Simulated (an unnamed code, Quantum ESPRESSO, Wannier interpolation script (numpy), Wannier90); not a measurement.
# Spin Hall response of HfBe2, part 3 of 3

How well does HfBe2 turn a charge current into a spin current?

Quantum ESPRESSO and Wannier90; PBE, plane waves, spinors with spin–orbit coupling; Wannier interpolation.

So far. Step 8 (Berry-phase sums): The model follows the run's bands within 1.5 eV of the Fermi energy to 26 meV r.m.s. and 107 meV at worst, inside the 50 and 400 meV that were set as limits. Step 8 (Berry-phase sums): On the meshes from coarse to fine the spin Hall component z:xy at 300 K reads -132, -132 and -133 (hbar/e) S/cm. The last step changes it by under 1 %, so at the Fermi energy the sum has settled for this model.

**9. Spin Hall conductivity by postw90**

Level of this step: PBE plane-wave DFT on spinors with spin-orbit coupling, PseudoDojo norm-conserving fully relativistic potentials; Wannier interpolation, rigid bands, intrinsic parts (Wannier90).

postw90 gives one component by its own formula, as a check of size and sign.

The input, w.win:

```
(the same file with)
berry = true
berry_task = shc
shc_method = qiao
berry_kmesh = 20 20 20
shc_alpha = 1
shc_beta = 2
shc_gamma = 3
kubo_adpt_smr = false
kubo_smr_fixed_en_width = 0.1
fermi_energy_min = 9.7401
fermi_energy_max = 11.7401
fermi_energy_step = 0.1
```

Command:

```
$ OMP_NUM_THREADS=1 mpirun -n 4 postw90.x w > shc.out
```

The log of the run:

```text
[excerpt: banners, tables of k-points and intermediate centres left out]
                                    SYSTEM
                                    ------
                              Lattice Vectors (Ang)
                    a_1     3.779501   0.000000   0.000000
                    a_2    -1.889751   3.273144   0.000000
                    a_3     0.000000   0.000000   3.169958
                   Unit Cell Volume:      39.21509  (Ang^3)
                        Reciprocal-Space Vectors (Ang^-1)
                    b_1     1.662438   0.959809  -0.000000
                    b_2     0.000000   1.919618   0.000000
                    b_3     0.000000  -0.000000   1.982104
 *----------------------------------------------------------------------------*
 |   Site       Fractional Coordinate          Cartesian Coordinate (Ang)     |
 +----------------------------------------------------------------------------+
 | hf   1   0.00000   0.00000   0.00000   |    0.00000   0.00000   0.00000    |
 | be   1   0.33333   0.66667   0.50000   |   -0.00000   2.18210   1.58498    |
 | be   2   0.66667   0.33333   0.50000   |    1.88975   1.09105   1.58498    |
 *----------------------------------------------------------------------------*
 *-------------------------------- POSTW90 -----------------------------------*
 |  Number of Wannier Functions               :                34             |
 |  Number of electrons per state             :                 1             |
 |  Scissor shift applied to conduction bands :             0.000             |
 |  Number of valence bands                   :       not defined             |
 |  Fermi energy     :      21 steps from    9.740 to   11.740 eV             |
 |  Output verbosity (1=low, 5=high)          :                 1             |
[... cut ...]
 +----------------------------------------------------------------------------+
 | Completeness relation is fully satisfied [Eq. (B1), PRB 56, 12847 (1997)]  |
 +----------------------------------------------------------------------------+
 |                  b_k Vectors (Ang^-1) and Weights (Ang^2)                  |
 |                  ----------------------------------------                  |
 |            No.         b_k(x)      b_k(y)      b_k(z)        w_b           |
 |            ---        --------------------------------     --------        |
 +----------------------------------------------------------------------------+
 |                           b_k Directions (Ang^-1)                          |
 |                           -----------------------                          |
 |            No.           x           y           z                         |
 |            ---        --------------------------------                     |
 +----------------------------------------------------------------------------+
 Reading restart information from file w.chk :
 written on   at 21:11:08 ... done
 Reading overlaps from w.mmn in get_AA_R
 Reading spin matrices from w.spn in get_SS_R : Created
 Reading spin matrices from w.spn in get_SHC_R : Created
 Reading overlaps from w.mmn in get_SHC_R
 Properties calculated in module  b e r r y
   * Spin Hall Conductivity
     Qiao's SHC (Phys.Rev.B 98.214402)
     Fermi energy scan
 Calculation started
   k-points       wall      diff
 Interpolation grid: 20 20 20
 Using fixed smearing
       fixed smearing width    0.100 eV
 Output data files related to Spin Hall conductivity:
   * w-shc-fermiscan.dat
 All done: postw90 exiting
```

T = 0 K, mesh [20, 20, 20]. Table of spin Hall conductivity, z:xy by shift of the Fermi energy, zero at the Fermi energy typed for the model:

```
shift of the Fermi energy (eV)  spin Hall conductivity, z:xy ((hbar/e) S/cm)
                        -1.000                                           387
                        -0.900                                          33.1
                        -0.800                                         -67.3
                        -0.700                                          -194
                        -0.600                                         -49.3
                        -0.500                                          -8.8
                        -0.400                                           451
                        -0.300                                         -81.4
                        -0.200                                         -96.9
                        -0.100                                         -73.6
                         0.000                                         -58.6
                         0.100                                         -41.9
                         0.200                                         -29.4
                         0.300                                         -28.7
                         0.400                                         -16.5
                         0.500                                           -31
                         0.600                                         -41.9
                         0.700                                         -79.6
                         0.800                                          -106
                         0.900                                          -175
                         1.000                                          -168
```

The scan is centred on the Fermi energy typed for the model. At zero temperature and on this coarse mesh it is a rough check: at zero shift it gives -58.6, and the dense sum at 300 K gave -133 for this component, at a Fermi energy moved by +20 meV. The two also damp close pairs of states differently (0.1 and 0.02 eV), which matters where spin–orbit splittings are that small.

**10. By hand**

The volume an atom is 13.07 Å³, and its cube root, d = 2.36 Å, serves as a length scale. One conductance quantum over that length gives (e²/h)/d = 3.874×10⁻⁵ S / 2.36×10⁻⁸ cm = 1642 S/cm. The computed -133 (ħ/e) × S/cm is -0.08 of that. For a sample with a resistivity of 50 μΩ cm (σ = 2×10⁴ S/cm, a value assumed for the example) the spin Hall angle, θ = (2e/ħ) σ_s/σ, would be 2 × -133/20000 = -1.3 %; authors who leave out the factor 2 quote half of that.

**11. Summary of results**

* spin Hall conductivity z:xy (spin:current,field) at 300 K: -133 (hbar/e) S/cm
* orbital Hall conductivity z:xy at 300 K, atom-centred L of d and f shells and p of p-block atoms: 1829 (hbar/e) S/cm
* Wannier functions: 34, miss along the path 26 meV r.m.s. near the Fermi energy

In words: The spin Hall conductivity z:xy is -133 (hbar/e) S/cm. The largest component of the tensor is another one, x:zy with 404 on the last mesh and 385 on the one before. Only the intrinsic part is computed; wherever there are carriers, scattering adds side-jump and skew parts of either sign. The cell comes from a database of computed structures and need not be a phase that has been made.

[Logs and program files are shortened in this print: banners, set-up blocks, solver, clock and traceback lines can be left out without a mark of their own.]

[Logs are printed without paths, hosts, clocks, repeated set-up lines and the standing remarks that a program may print on its own settings, such as how far it seeks lower states.]

[Hosts, paths, dates, database ids (printed as entryN), source tags and the programs' standing remarks are cut or masked in the printed files.]

[Where a cell is said to come from a database of computed structures, the database is the Materials Project.]

[Lattice constants of own cells that a recipe calls measured were typed without a cited source.]

[This study's Quantum ESPRESSO runs used version 7.5.]
